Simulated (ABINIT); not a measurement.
# How slowly RPA converges: CsCaH3 (Pm-3m), part 2 of 2

Wanted: RPA correlation energy of CsCaH3 (Pm-3m), with cost.

ABINIT 10.8.3.22 (patched build); LDA and many-body steps on it, plane waves.

So far. Step 2 (Empty states on the mesh, 2×2×2 mesh, 335 bands): On this mesh the gap is 2.810 eV. Step 3 (RPA energy: 2×2×2 mesh, 59 bands, screening to 43.5 eV): Local fields lower ε∞ by 11 %. On a Γ-centred mesh this coarse the value itself is usually too large, while a short band sum pulls it down.

## Step 5: RPA energy: 2×2×2 mesh, 202 bands, screening to 108.8 eV

Level of this step: RPA screening on LDA, plane waves, norm-conserving pseudopotentials (ABINIT).

File run.abi:

```
acell 3*1.0 Angstrom
rprim 
  4.621186000000 0.000000000000 0.000000000000
  0.000000000000 4.621186000000 0.000000000000
  0.000000000000 0.000000000000 4.621186000000
ntypat 3
znucl 55 20 1
natom 5
typat 1 2 3 3 3
xred 
  0.000000000000 0.000000000000 0.000000000000
  0.500000000000 0.500000000000 0.500000000000
  0.500000000000 0.000000000000 0.500000000000
  0.000000000000 0.500000000000 0.500000000000
  0.500000000000 0.500000000000 0.000000000000
pp_dirpath "pseudos"
pseudos "Cs.upf, Ca.upf, H.upf"
ecut 31
ngkpt 2 2 2
nshiftk 1
shiftk 0 0 0
kptopt 1
chksymbreak 0
istwfk *1
occopt 1
irdwfk 1
optdriver 3
nband 202
ecuteps 4
inclvkb 2
awtr 1
symchi 1
gwcalctyp 1
nfreqre 0
nfreqim 8
gwrpacorr 1
indata_prefix "in"
outdata_prefix "out"
tmpdata_prefix "tmp"
```

Started as:

```console
$ abinit run.abi > log
```

Numbers of over 12 decimals in the logs are rounded to 6 here.

Output:

```text
.Version 10.8.3.22 of ABINIT. v10.8.2 released Aug 2026.

 Symmetries : space group Pm -3 m (#221); Bravais cP (primitive cubic)
[... echo of the input left out ...]
== DATASET  1 ==================================================================
-   mpi_nproc: 1, omp_nthreads: -1 (-1 if OMP is not activated)

--- !DatasetInfo
iteration_state: {dtset: 1, }
dimensions: {natom: 5, nkpt: 4, mband: 202, nsppol: 1, nspinor: 1, nspden: 1, mpw: 5520, }
cutoff_energies: {ecut:  31.0, pawecutdg:  -1.0, }
[...]
[... chi0 elements left out ...]
  [... further frequencies ...]

 For q-point:  0.000010 0.000020 0.000030
  dielectric constant =   4.3448
  dielectric constant without local fields =   4.8957

  Average fulfillment of the sum rule on Im[epsilon] for q-point    1 :     85.29  [%]
[... wings left out ...]
  q-point number  2        q = ( 0.500000, 0.000000, 0.000000) [r.l.u.]
--------------------------------------------------------------------------------
[... chi0 elements left out ...]
  [... further frequencies ...]

  Average fulfillment of the sum rule on Im[epsilon] for q-point    2 :     88.76  [%]

 [... 2 further q-points ...]
```

Elapsed: 50 s, on 1 MPI rank of Arm Neoverse V2, shared host; peak memory 0.52 GiB.

This step gave:

```
ε∞ with local fields, on this mesh, along the program's q direction : 4.345
the same without local fields                                       : 4.896
plasma frequency                                                    : 17.53 eV
plane waves in the screening matrix                                 : 251
RPA correlation energy                                              : -21.52 eV
```

## Step 6: RPA energy: 2×2×2 mesh, 305 bands, screening to 144.2 eV

Changes to run.abi since step 5:

```diff
@@ -27,4 +27,4 @@
 optdriver 3
-nband 202
-ecuteps 4
+nband 305
+ecuteps 5.3
 inclvkb 2
```

Started as:

```console
$ abinit run.abi > log
```

Output:

```text
.Version 10.8.3.22 of ABINIT. v10.8.2 released Aug 2026.

 Symmetries : space group Pm -3 m (#221); Bravais cP (primitive cubic)
[... echo of the input left out ...]
== DATASET  1 ==================================================================
-   mpi_nproc: 1, omp_nthreads: -1 (-1 if OMP is not activated)

--- !DatasetInfo
iteration_state: {dtset: 1, }
dimensions: {natom: 5, nkpt: 4, mband: 305, nsppol: 1, nspinor: 1, nspden: 1, mpw: 5520, }
cutoff_energies: {ecut:  31.0, pawecutdg:  -1.0, }
[...]
[... chi0 elements left out ...]
  [... further frequencies ...]

 For q-point:  0.000010 0.000020 0.000030
  dielectric constant =   4.3432
  dielectric constant without local fields =   4.8961

  Average fulfillment of the sum rule on Im[epsilon] for q-point    1 :     89.43  [%]
[... wings left out ...]
  q-point number  2        q = ( 0.500000, 0.000000, 0.000000) [r.l.u.]
--------------------------------------------------------------------------------
[... chi0 elements left out ...]
  [... further frequencies ...]

  Average fulfillment of the sum rule on Im[epsilon] for q-point    2 :     91.88  [%]

 [... 2 further q-points ...]
```

Elapsed: 1.9 min, on 1 MPI rank; peak memory 0.84 GiB.

This step gave:

```yaml
eps_infinity_with_local_fields_on_this_mesh_along_the_program_s_q_direction: 4.343
the_same_without_local_fields: 4.896
plasma_frequency: 17.53 eV
plane_waves_in_the_screening_matrix: 389
rpa_correlation_energy: -24.47 eV
```

## Step 7: RPA energy: 2×2×2 mesh, 115 bands, screening to 136.1 eV, 14 frequencies

Changes to run.abi since step 6:

```diff
@@ -27,4 +27,4 @@
 optdriver 3
-nband 305
-ecuteps 5.3
+nband 115
+ecuteps 5
 inclvkb 2
@@ -34,3 +34,3 @@
 nfreqre 0
-nfreqim 8
+nfreqim 14
 gwrpacorr 1
```

Started as:

```console
$ abinit run.abi > log
```

Output:

```text
.Version 10.8.3.22 of ABINIT. v10.8.2 released Aug 2026.

 Symmetries : space group Pm -3 m (#221); Bravais cP (primitive cubic)
[... echo of the input left out ...]
== DATASET  1 ==================================================================
-   mpi_nproc: 1, omp_nthreads: -1 (-1 if OMP is not activated)

--- !DatasetInfo
iteration_state: {dtset: 1, }
dimensions: {natom: 5, nkpt: 4, mband: 115, nsppol: 1, nspinor: 1, nspden: 1, mpw: 5520, }
cutoff_energies: {ecut:  31.0, pawecutdg:  -1.0, }
[...]
[... chi0 elements left out ...]
  [... further frequencies ...]

 For q-point:  0.000010 0.000020 0.000030
  dielectric constant =   4.3398
  dielectric constant without local fields =   4.8946

  Average fulfillment of the sum rule on Im[epsilon] for q-point    1 :     74.69  [%]
[... wings left out ...]
  q-point number  2        q = ( 0.500000, 0.000000, 0.000000) [r.l.u.]
--------------------------------------------------------------------------------
[... chi0 elements left out ...]
  [... further frequencies ...]

  Average fulfillment of the sum rule on Im[epsilon] for q-point    2 :     81.19  [%]

 [... 2 further q-points ...]
```

Wall time 57 s (1 MPI rank); peak memory 0.42 GiB.

This step gave:

```
ε∞ with local fields, on this mesh, along the program's q direction : 4.340
the same without local fields                                       : 4.895
plasma frequency                                                    : 17.53 eV
plane waves in the screening matrix                                 : 365
RPA correlation energy                                              : -20.35 eV
```

## Step 8: The rungs together

Times are wall times on 1 MPI rank of Arm Neoverse V2, shared host, good to a factor of about two.

| bands | cutoff (eV) | plane waves | frequencies | E_c (eV/atom) | time |
| --- | --- | --- | --- | --- | --- |
| 59 | 43.5 | 81 | 8 | -2.354 | 9.6 s |
| 115 | 70.7 | 147 | 8 | -3.410 | 22 s |
| 202 | 108.8 | 251 | 8 | -4.304 | 50 s |
| 305 | 144.2 | 389 | 8 | -4.894 | 1.9 min |
| 115 | 136.1 | 365 | 14 | -4.070 | 57 s |

## Step 9: Outcome

```
2×2×2 mesh, 59 bands, screening to 43.5 eV   : -2.354 eV/atom
2×2×2 mesh, 115 bands, screening to 70.7 eV  : -3.410 eV/atom
2×2×2 mesh, 202 bands, screening to 108.8 eV : -4.304 eV/atom
2×2×2 mesh, 305 bands, screening to 144.2 eV : -4.894 eV/atom
limit by the two highest rungs               : -6.02 eV/atom
```

**Reading.** Rows off the diagonal of bands and cutoff are checks and stay out of the ladder. The energy is still falling: −0.590 eV/atom over the last rung. A line in cutoff^(−3/2) puts the limit near -6.02 eV/atom, 23 % beyond the top rung; the pair below gives -5.29, so the estimate is rough. The value holds the valence electrons of these pseudopotentials alone, on one mesh; differences between structures converge far faster than the total.

[Paths, hosts, dates, memory and timing lines, banners, echoed tables and standing remarks are left out of the program output.]

[Logs are printed without paths, hosts, clocks, repeated set-up lines and the standing remarks that a program may print on its own settings, such as how far it seeks lower states.]

[Runs of the session that timed out or met a known fault of the program may be left out.]

[Hosts, paths, dates, database ids (printed as entryN), source tags and the programs' standing remarks are cut or masked in the printed files.]

[G0W0 gaps are taken among the corrected bands and points alone; a level outside them can change the order at an edge.]

[Where the unnamed code stands beside ABINIT at settings called matched, ABINIT's density can come from a denser mesh and the files from another edition; pairs whose starting gaps differed by over 0.03 eV were left out, so agreement reads better than it is.]
